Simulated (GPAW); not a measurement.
# Optical spectrum of BaTiO3, level by level, part 2 of 2

Aim: to see which settings the spectrum of BaTiO3 depends on, and what each costs. The cell comes from an older database entry, whose edges can differ from later determinations, mostly by under a per cent.

GPAW 26.7.0; DFT, LDA, plane-wave PAW (GPAW data sets), scalar-relativistic, RPA, optical limit.

So far, electronic dielectric constant ε∞, mean over x, y and z (by symmetry where fewer were run): step 4 (dielectric function, RPA) 5.95.

The database entry behind the starting cell differs from later determinations by our own check (c/a about 0.6 % short), so it need not match the best structure at ambient conditions.

## Step 7: ALDA kernel

ALDA on top of RPA lets exchange and correlation respond too.

This step: DFT, LDA, plane-wave PAW (GPAW data sets), scalar-relativistic, linear-response TDDFT with the ALDA kernel, optical limit (GPAW 26.7.0).

Input file df.py:

```python
from gpaw.response.df import DielectricFunction

df = DielectricFunction('full.gpw', frequencies={'type': 'nonlinear', 'domega0': 0.03, 'omega2': 8},
                        ecut=80,
                        eta=0.1,
                        nbands=43,
                        txt='df.txt')
for direction in ['x']:
    df.get_dielectric_function(xc='ALDA', direction=direction, filename=f'df_{direction}.csv')
```

Started as:

```sh
> OMP_NUM_THREADS=1 python df.py
```

Numbers of over 12 decimals in the logs are rounded to 6 here.

Log:

```text
Using integrator: PointIntegrator
NonLinearFrequencyDescriptor(from 0.000 to 79.533 eV, 519 points)
Nonperiodic BCs:  [False False False]
Using integrator: PointIntegrator
NonLinearFrequencyDescriptor(from 0.000 to 79.533 eV, 519 points)
Nonperiodic BCs:  [False False False]

Calculating chi0 body with:
    Ground state adapter containing:
    Number of spins: 1
    Number of kpoints: 512
    Number of irreducible kpoints: 75
    Number of completely occupied states: 20
    Number of partially occupied states: 20

    Linear response parametrization:
    q_c: [0.0, 0.0, 0.0]
[...]
Calculating chi0 optical extensions with:
    Ground state adapter containing:
    Number of spins: 1
    Number of kpoints: 512
    Number of irreducible kpoints: 75
    Number of completely occupied states: 20
    Number of partially occupied states: 20

    Linear response parametrization:
    Number of frequency points: 519
    Planewave cutoff: 80.0
    Number of bands: 43
    Number of planewaves: 93
    Broadening (eta): 0.1
Integrating chi0 head and wings.

Symmetries of q_c:
    Direct symmetries (Uq -> q): 8
    Indirect symmetries (TUq -> q): 8
In total 16 allowed symmetries.

75 groups of equivalent kpoints. 85.3515625% reduction.

Integral kind: spectral function wings
```

Elapsed: 33 s, on 1 thread of Intel Xeon 6975P-C (Granite Rapids), shared host; peak memory 1.4 GiB.

Numbers from this step:

```
electronic dielectric constant ε∞ along x : 6.212
main peak of Im epsilon, first axis       : 4.031 eV
```

The Im ε has structure finer than the step of the table below, so its rows give means over 0.5 eV, whole bins alone (the curve runs from 0 to 15.0 eV). Peaks (eV: height): base run 4.02: 8.06, 7.27: 5.08, 9.02: 4.91; ALDA kernel 4.02: 8.34, 7.27: 5.34, 8.27: 5.19.

The runs together. Im ε against photon energy; means over each step:

```
photon energy (eV)  base run  ALDA kernel
               0.5    0.0246       0.0253
               1.0    0.0577       0.0593
               1.5     0.126        0.130
               2.0     0.553        0.567
               2.5      1.85         1.91
               3.0      3.49         3.60
               3.5      5.02         5.21
               4.0      7.13         7.39
               4.5      5.67         5.70
               5.0      3.70         3.69
               5.5      2.79         2.75
               6.0      2.98         3.00
               6.5      3.25         3.39
               7.0      4.34         4.59
               7.5      4.44         4.69
               8.0      3.91         4.29
               8.5      4.38         4.70
               9.0      4.63         4.74
               9.5      3.72         3.75
              10.0      3.76         3.80
              10.5      3.75         3.64
              11.0      2.74         2.63
              11.5      2.54         2.39
              12.0      1.87         1.74
              12.5      1.33         1.27
              13.0     0.954        0.939
              13.5     0.852        0.870
              14.0     0.895        0.929
              14.5      1.07         1.10
```

ε∞ along x goes from 6.09 to 6.21 and the main peak hardly moves (4.037 to 4.031 eV), at about the same cost with the bands' step included (this step alone took 33 s, against 26 s). The two runs hold different numbers of directions, so their times don't compare closely.

## Step 8: Coarser mesh, 6×6×6

The spectrum is a sum over the zone, so the mesh is the first thing to converge.

This step: DFT, LDA, plane-wave PAW (GPAW data sets), scalar-relativistic, bands at fixed density (GPAW 26.7.0).

Input file nscf.py:

```python
from ase.dft.bandgap import bandgap
from gpaw import GPAW, FermiDirac

calc = GPAW('gs.gpw').fixed_density(kpts={'size': (6, 6, 6), 'gamma': True}, nbands=49, convergence={'bands': 43},
                                    occupations=FermiDirac(0.001), txt='nscf.txt')
print('gap (eV)', bandgap(calc, output=None)[0])
print('direct gap (eV)', bandgap(calc, direct=True, output=None)[0])
print('top band over the Fermi level (eV)', min(calc.get_eigenvalues(kpt=k)[42] for k in range(len(calc.get_ibz_k_points()))) - calc.get_fermi_level())
calc.write('full.gpw', mode='all')
```

Started as:

```sh
> OMP_NUM_THREADS=1 python nscf.py
```

Log:

```text
Diagonalizing LCAO Hamiltonian
Converting LCAO to pw mode
convergence criteria:
- Maximum integral of absolute [eigenst]ate change: 4e-08 eV^2 / valence electron
maximum number of iterations: 150

SCF iterations
|iter     |      energy | eigst |  dens |
|iter:   1||             | +3.01 |       |
|iter:   2||             | +1.84 |       |
|iter:   3||             | +0.83 |       |
[...]
|iter:   8||             | -5.27 |       |
|iter:   9||             | -6.37 |       |
|iter:  10||             | -7.46c|       |
SCF steps: 10
  __  _  _
 | _ |_)|_||  |
 |__||  | ||/\| - 26.7.0

Versions:
  Python: 3.12.14
  ASE:    3.29.0
  Numpy:  2.5.5
  Scipy:  1.18.1
  Libxc:  7.0.0

Input parameters:
  mode=PW(ecut=500.0),
  convergence={'bands': 43},
  gpts=array([21, 21, 21]),
  kpts=MonkhorstPack(size=(6, 6, 6), gamma=True),
  maxiter=150,
  nbands=49,
  occupations=Occupations(name='fermi-dirac', width=0.001, fixmagmom=False),
  parallel={},
  xc=XC(name='LDA')

--- standard output ---
gap (eV) 1.722866
direct gap (eV) 2.002458
top band over the Fermi level (eV) 20.002373
```

Elapsed: 50 s, on 1 thread; peak memory 0.23 GiB.

Against step 3 (now k-mesh 6×6×6), the gap on the k-mesh stays at 1.72 eV.

## Step 9: Dielectric function on the coarser mesh, 6×6×6

This step: DFT, LDA, plane-wave PAW (GPAW data sets), scalar-relativistic, RPA, optical limit (GPAW 26.7.0).

Edit df.py of step 7 so:

```diff
@@ -8,2 +8,2 @@
 for direction in ['x']:
-    df.get_dielectric_function(xc='ALDA', direction=direction, filename=f'df_{direction}.csv')
+    df.get_dielectric_function(xc='RPA', direction=direction, filename=f'df_{direction}.csv')
```

Started as:

```sh
> OMP_NUM_THREADS=1 python df.py
```

Log:

```text
Using integrator: PointIntegrator
NonLinearFrequencyDescriptor(from 0.000 to 79.533 eV, 519 points)
Nonperiodic BCs:  [False False False]
Using integrator: PointIntegrator
NonLinearFrequencyDescriptor(from 0.000 to 79.533 eV, 519 points)
Nonperiodic BCs:  [False False False]

Calculating chi0 body with:
    Ground state adapter containing:
    Number of spins: 1
    Number of kpoints: 216
    Number of irreducible kpoints: 40
    Number of completely occupied states: 20
    Number of partially occupied states: 20

    Linear response parametrization:
    q_c: [0.0, 0.0, 0.0]
[...]
Calculating chi0 optical extensions with:
    Ground state adapter containing:
    Number of spins: 1
    Number of kpoints: 216
    Number of irreducible kpoints: 40
    Number of completely occupied states: 20
    Number of partially occupied states: 20

    Linear response parametrization:
    Number of frequency points: 519
    Planewave cutoff: 80.0
    Number of bands: 43
    Number of planewaves: 93
    Broadening (eta): 0.1
Integrating chi0 head and wings.

Symmetries of q_c:
    Direct symmetries (Uq -> q): 8
    Indirect symmetries (TUq -> q): 8
In total 16 allowed symmetries.

40 groups of equivalent kpoints. 81.481481% reduction.

Integral kind: spectral function wings
```

Wall time 16 s (1 thread); peak memory 0.49 GiB.

Numbers from this step:

| Quantity | Value |
| --- | --- |
| electronic dielectric constant ε∞ along x | 6.084 |

The sum runs over mesh points 0.26 Å⁻¹ apart with no interpolation, so peaks are partly noise of the mesh and static values carry its error.

The Im ε has structure finer than the step of the table below, so its rows give means over 0.5 eV, whole bins alone (the curve runs from 0 to 15.0 eV). Peaks (eV: height): base run 4.02: 8.06, 7.27: 5.08, 9.02: 4.91; dielectric function on the coarser mesh, 6×6×6 3.64: 7.15, 4.29: 7.40, 5.51: 4.01, 6.87: 4.36, 8.33: 6.09, 10.10: 4.58.

The runs together. Table of Im ε by photon energy; means over each step:

```
photon energy (eV)  base run  dielectric function on the coarser mesh, 6×6×6
               0.5    0.0246                                          0.0249
               1.0    0.0577                                          0.0591
               1.5     0.126                                           0.138
               2.0     0.553                                           0.780
               2.5      1.85                                            1.53
               3.0      3.49                                            3.19
               3.5      5.02                                            5.67
               4.0      7.13                                            6.57
               4.5      5.67                                            6.10
               5.0      3.70                                            3.45
               5.5      2.79                                            3.36
               6.0      2.98                                            2.59
               6.5      3.25                                            3.43
               7.0      4.34                                            4.01
               7.5      4.44                                            3.70
               8.0      3.91                                            4.60
               8.5      4.38                                            5.03
               9.0      4.63                                            4.06
               9.5      3.72                                            3.61
              10.0      3.76                                            4.07
              10.5      3.75                                            3.29
              11.0      2.74                                            3.22
              11.5      2.54                                            2.42
              12.0      1.87                                            1.85
              12.5      1.33                                            1.19
              13.0     0.954                                            1.02
              13.5     0.852                                           0.901
              14.0     0.895                                           0.949
              14.5      1.07                                            1.04
```

ε∞ along x hardly moves (6.085 to 6.084), in 65 % of the base run's time with the bands' step included (this step alone took 16 s, against 26 s). The two runs hold different numbers of directions, so their times don't compare closely.

## Step 10: Runs side by side

Missteps, static runs and runs along another axis are left out of this table.

Times include the step that made the bands; memory is that of the last step alone.

Times are for 1 thread of Intel Xeon 6975P-C (Granite Rapids), shared host. Results by setting:

```
no.                                                               run  electronic dielectric constant ε∞ along x     time  memory (GiB)
  1                                          dielectric function, RPA                                      6.085  1.7 min           0.5
  2                          bootstrap kernel with scissors of 0.5 eV                                      6.474     99 s           0.5
  3                                                       ALDA kernel                                      6.212  1.8 min           1.4
  4  dielectric function on the coarser mesh, 6×6×6 (k not converged)                                      6.084     66 s          0.49
```

## Step 11: What came out

| Quantity | Value |
| --- | --- |
| electronic dielectric constant ε∞, mean over x, y and z (by symmetry where fewer were run) (RPA) | 5.95 |
| main peak of Im epsilon, first axis | 4.04 eV |

**Reading.** ε∞ moves most in “bootstrap kernel with scissors of 0.5 eV, E ∥ x” (+6 %), “local-field cutoff, 15 eV, E ∥ z” (+5 %) and “ALDA kernel, E ∥ x” (+2 %). It changes by under 1 % in “dielectric function on the coarser mesh, 6×6×6, E ∥ x”. On the mesh the gap is 1.72 eV and the least direct gap 2.00 eV, so on this mesh the band edges lie at different points. Across the runs of step 10 the electronic dielectric constant ε∞ along x runs from 6.08 (dielectric function on the coarser mesh, 6×6×6 (k not converged)) to 6.47 (bootstrap kernel with scissors of 0.5 eV), while the wall time spans a factor of 1.6. In the base spectrum excitons and phonon-assisted transitions are missing; LDA gaps are as a rule too small, which pulls the onset down and ε∞ up. Long-range and bootstrap kernels model the attraction of electron and hole only roughly. Spin-orbit coupling is left out although heavy atoms are present. The sum runs over mesh points, so small or evenly spaced maxima can still be ripples of the mesh. In this version of GPAW the matrix elements of the optical limit are incomplete, which can lower ε − 1 by up to a tenth where first-row anions or d states rule, and shift it by more in d metals.

[Machine, clock and banner lines and Python warnings are left out of the logs.]

[Logs are printed without paths, hosts, clocks, repeated set-up lines and the standing remarks that a program may print on its own settings, such as how far it seeks lower states.]

[Hosts, paths, dates, database ids (printed as entryN), source tags and the programs' standing remarks are cut or masked in the printed files.]
